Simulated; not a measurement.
# Cost against accuracy in the optics of SnBr2 (model structure), part 2 of 2

Aim: to see which settings the spectrum of SnBr2 (model structure) depends on, and what each costs. The cell was made here by substitution or stacking, whether or not such a phase is known.

DFT, PBE, plane-wave PAW, default files, scalar-relativistic, independent-particle optical response without local fields.

So far. Step 3 (Spectrum): The most distinct maxima of the absorbance of the free sheet, E ∥ x or y lie at 4.50, 5.60 and 8.70 eV, the highest at 4.5 eV.  Step 4 (Coarser mesh, 6×6×1): The static polarisability hardly moves (2.606 to 2.605 Å), the least direct gap stays at 2.71 eV, the onset stays at 2.91 eV and the strongest peak stays at 4.50 eV, in 49 % of the base run's time.

## (7) Functional PBEsol

Another local or semilocal functional on the same cell shows how much of the result is the choice of functional.

This step: DFT, PBEsol, plane-wave PAW, default files, scalar-relativistic, independent-particle optical response without local fields.

The input, input.yaml:

```yaml
crystal:
  lattice:
    - [4.3752771818, 3.7e-09, 0.0]
    - [-2.187638594, 3.7891011862, 0.0]
    - [0.0, 0.0, 18.35]
  atoms:
    - { symbol: Sn, position: [0.3333333333, 0.6666666667, 0.5] }
    - { symbol: Br, position: [0.0, 0.0, 0.591221346] }
    - { symbol: Br, position: [0.6666666667, 0.3333333333, 0.408778654] }
kpoints:
  mp_grid: { grid: [7, 7, 1] }
scf:
  occupations: { method: fixed }
hamiltonian:
  xc: pbesol
  pseudopotentials: { kind: paw }
output:
  optics:
    e_range: [0, 15]
    de: 0.05
    sigma: 0.1
    nscf_kmesh: { grid: [12, 12, 1] }
    bands: { spectra_wanted_up_to: 15 }
```

Run with:

```bash
> dft run input.yaml --threads 4 --pin off --max-ram 8192MiB --backend cpu --events-out ev --progress --plain --runs-dir out
```

Numbers of over 12 decimals in the logs are rounded to 6 here.

The log of the run:

```text
[...]
Crystal: 3 atoms, lattice volume = 304.213 Å³
Basis set: ecut = 420 eV, 6007 PW (Γ)
Bands: 18, of which v1, the nominal top of the filled ones, is band 14 counted from 1 (13 counted from 0)
[...]
k-points: 8 of 49
[...]
SCF 1 converged in 9 iterations: F = -11424.872097 eV  dr2 = 1.40e-12
[...]
SCF converged after 9 iterations
Free energy (F): -11424.872097 eV
[...]
Fermi energy:    -3.259554 eV
[...]
(head of the table of spectra)
# eps_inf(xx yy zz) = 2.831889 2.831889 2.557831
# eps_inf_bands = all
# eps_inf_summed_bands(xx yy zz) = 2.809640 2.809640 2.535620
# eps_inf_completed(xx yy zz) = 2.831889 2.831889 2.557831
# k_sum = mesh_cells
# eps2_relative_error = 0.0011
# eps_inf_relative_error = 0.0039
# f_sum_n_eff(xx yy zz) = 18.949795 18.949795 18.942133 of n_electrons = 28.000000
# f_sum_n_eff_momentum_only(xx yy zz) = 17.222682 17.222682 17.256880
# n_bands = 69
# n_bands_set_by = photon_energy
# valid_up_to_ev = 20.465318
# evaluated_top_ev = 43.400000
# all_electron_strengths = true
# band_completion = completed
# lanczos_steps = 8
# wanted_up_to_ev = 15.000000
# change_inside_cells = 0.0014 (estimated)
```

Wall time 13 s (4 threads of Intel Xeon 6975P-C (Granite Rapids), shared host); peak memory 1.3 GiB; 47 s of CPU time.

Read-outs, printed or worked out from the files:

* static polarisability along x: 2.675 Å
* onset (0.5 % absorbance, or the direct gap if higher): 2.843 eV
* strongest absorbance peak: 4.434 eV
* peak absorbance: 21.77 %
* least direct gap on the mesh: 2.627 eV
* spectra valid up to: 20.47 eV
* program's estimate of the k-sum error in Im epsilon: 0.11 %
* electrons in the f-sum: 18.95

The runs together. The absorbance of the free sheet by photon energy; read off at these points:

```
photon energy (eV)  base run (%)  functional PBEsol (%)
             2.500             0                 1.5e-4
             2.750        0.0294                  0.121
             3.000          1.35                   1.92
             3.250          2.61                   2.56
             3.500          4.17                   6.55
             3.750          11.2                   10.6
             4.000          15.2                   17.3
             4.250          16.9                   17.9
             4.450          20.8                   21.7
             4.500          21.4                   20.5
             4.750          11.8                   10.8
             5.000          10.4                   10.4
             5.250          9.57                   9.65
             5.500          12.1                   12.3
             5.600          12.6                   12.5
             5.750          10.9                   10.1
             6.000          8.72                   6.54
             6.250          1.81                   1.71
             6.500          1.58                   1.57
             6.750          3.48                   5.06
             6.850          4.66                   5.37
             7.000          4.11                   4.22
             7.250          4.16                   3.13
             7.500          2.35                   2.19
             7.750          2.56                   2.94
             8.000          3.83                   3.69
             8.250          3.26                   3.58
             8.500          6.33                   9.20
             8.650          11.2                   13.0
             8.700          12.3                   11.9
             8.750          11.9                   10.8
             9.000          11.4                   10.1
             9.250          9.77                   9.17
             9.500          10.3                   10.6
             9.750          8.63                   7.09
            10.000          7.45                   7.51
            10.250          6.84                   6.62
            10.500          6.27                   6.09
            10.750          5.33                   5.24
            11.000          5.22                   5.07
            11.250          4.88                   5.01
            11.500          5.80                   5.47
            11.750          5.25                   5.08
            12.000          5.66                   5.68
            12.250          6.33                   6.20
            12.500          4.58                   4.53
            12.750          3.68                   3.69
            13.000          4.86                   4.88
            13.250          4.55                   4.25
            13.450          5.37                   5.25
            13.500          5.27                   5.22
            13.750          3.83                   3.76
            14.000          4.09                   3.93
            14.250          4.08                   4.08
            14.500          3.20                   3.26
            14.750          2.97                   2.86
            15.000          3.83                   3.68
```

The static polarisability goes from 2.61 to 2.68 Å, the least direct gap goes from 2.71 to 2.63 eV, the onset goes from 2.91 to 2.84 eV and the strongest peak goes from 4.50 to 4.43 eV, at about the same cost.

## (8) Open boundary along the normal

A sheet's results per area should not hang on the cell's height; this step tests that.

This step: DFT, PBE, plane-wave PAW, default files, scalar-relativistic, independent-particle optical response without local fields.

input.yaml: that of step 7 with these lines changed.

```diff
@@ -9,2 +9,3 @@
     - { symbol: Br, position: [0.6666666667, 0.3333333333, 0.408778654] }
+  periodic: [true, true, false]
 kpoints:
@@ -14,3 +15,3 @@
 hamiltonian:
-  xc: pbesol
+  xc: pbe
   pseudopotentials: { kind: paw }
```

The log of the run:

```text
[...]
Crystal: 3 atoms, lattice volume = 505.568 Å³
Basis set: ecut = 420 eV, 9971 PW (Γ)
Bands: 18, of which v1, the nominal top of the filled ones, is band 14 counted from 1 (13 counted from 0)
[...]
k-points: 8 of 49
[...]
SCF 1 converged in 9 iterations: F = -11592.914496 eV  dr2 = 1.09e-12
[...]
SCF converged after 9 iterations
Free energy (F): -11592.914496 eV
[...]
Fermi energy:    -6.542973 eV
[...]
(head of the table of spectra)
# eps_inf(xx yy zz) = 2.073629 2.073629 1.919205
# eps_inf_bands = all
# eps_inf_summed_bands(xx yy zz) = 2.060635 2.060635 1.906174
# eps_inf_completed(xx yy zz) = 2.073629 2.073629 1.919205
# k_sum = mesh_cells
# eps2_relative_error = 0.0011
# eps_inf_relative_error = 0.0039
# f_sum_n_eff(xx yy zz) = 19.071213 19.071213 19.054930 of n_electrons = 28.000000
# f_sum_n_eff_momentum_only(xx yy zz) = 17.308419 17.308419 17.330223
# n_bands = 89
# n_bands_set_by = photon_energy
# valid_up_to_ev = 20.729098
# evaluated_top_ev = 44.050000
# all_electron_strengths = true
# band_completion = completed
# lanczos_steps = 8
# wanted_up_to_ev = 15.000000
# change_inside_cells = 0.0018 (estimated)
```

Elapsed: 25 s, on 4 threads; peak memory 1.6 GiB.

Numbers from this step:

- static polarisability along x: 2.605 Å
- onset (0.5 % absorbance, or the direct gap if higher): 2.909 eV
- strongest absorbance peak: 4.498 eV
- peak absorbance: 21.41 %
- least direct gap on the mesh: 2.711 eV
- bands summed: 89
- spectra valid up to: 20.73 eV
- electrons in the f-sum: 19.07

The runs together. Table of absorbance of the free sheet by photon energy; read off at these points:

```
photon energy (eV)  base run (%)  open boundary along the normal (%)
              2.50             0                                   0
              3.00          1.35                                1.35
              3.50          4.17                                4.17
              4.00          15.2                                15.2
              4.50          21.4                                21.4
              5.00          10.4                                10.4
              5.50          12.1                                12.1
              5.60          12.6                                12.6
              6.00          8.72                                8.72
              6.50          1.58                                1.58
              6.85          4.66                                4.63
              7.00          4.11                                4.10
              7.50          2.35                                2.27
              8.00          3.83                                3.81
              8.50          6.33                                5.50
              8.70          12.3                                12.3
              9.00          11.4                                11.3
              9.50          10.3                                10.8
             10.00          7.45                                8.17
             10.50          6.27                                6.09
             11.00          5.22                                5.54
             11.50          5.80                                5.05
             12.00          5.66                                5.32
             12.50          4.58                                4.75
             13.00          4.86                                4.35
             13.50          5.27                                4.71
             14.00          4.09                                4.50
             14.50          3.20                                3.48
             15.00          3.83                                3.69
```

The static polarisability stays at 2.61 Å, the least direct gap stays at 2.71 eV, the onset stays at 2.91 eV and the strongest peak stays at 4.50 eV, at 2.2 times the base run's time.

## (9) Cost and result

Missteps, static runs and runs along another axis are left out of this table.

Times are for 4 threads of Intel Xeon 6975P-C (Granite Rapids), shared host. Results by setting:

```
no.                             run  static polarisability along x (Å)  least direct gap on the mesh (eV)  onset (0.5 % absorbance, or the direct gap if higher) (eV)  strongest absorbance peak (eV)   time  memory (GiB)
  1                        spectrum                              2.606                              2.711                                                       2.909                           4.498   12 s           1.3
  2             coarser mesh, 6×6×1                              2.605                              2.711                                                       2.909                           4.498  5.8 s          0.96
  3               functional PBEsol                              2.675                              2.627                                                       2.843                           4.434   13 s           1.3
  4  open boundary along the normal                              2.605                              2.711                                                       2.909                           4.498   25 s           1.6
```

## (10) Results

```yaml
static_polarisability_along_x: 2.61 Å
onset_0p5_absorbance_or_the_direct_gap_if_higher: 2.91 eV
strongest_absorbance_peak: 4.50 eV
peak_absorbance: 21.4 %
```

In words: The static polarisability, missteps apart, moves most in “functional PBEsol” (+3 %). It changes by under 1 % in “coarser mesh, 6×6×1” and “open boundary along the normal”. In the base run the highest peak of the absorbance is 21.4 % of normally incident light, at 4.50 eV (E ∥ x, up to 15 eV). Across the runs of step 9 the static polarisability along x runs from 2.60 Å (coarser mesh, 6×6×1) to 2.68 Å (functional PBEsol), while the wall time spans a factor of 4.4. Excitons and phonon-assisted transitions are missing, and so are local fields; PBE gaps are as a rule too small, which pulls the onset down and the polarisability up. In the base run ε includes the program's bounded estimate of what the bands above those summed add. Spin-orbit coupling is left out although heavy atoms are present. In the base run the cell is 18.4 Å high, and the in-plane polarisability is (ε − 1) times that height over 4π; a run in another cell uses its own height.

[Logs are printed without paths, hosts, clocks, repeated set-up lines and the standing remarks that a program may print on its own settings, such as how far it seeks lower states.]

[Hosts, paths, dates, database ids (printed as entryN), source tags and the programs' standing remarks are cut or masked in the printed files.]
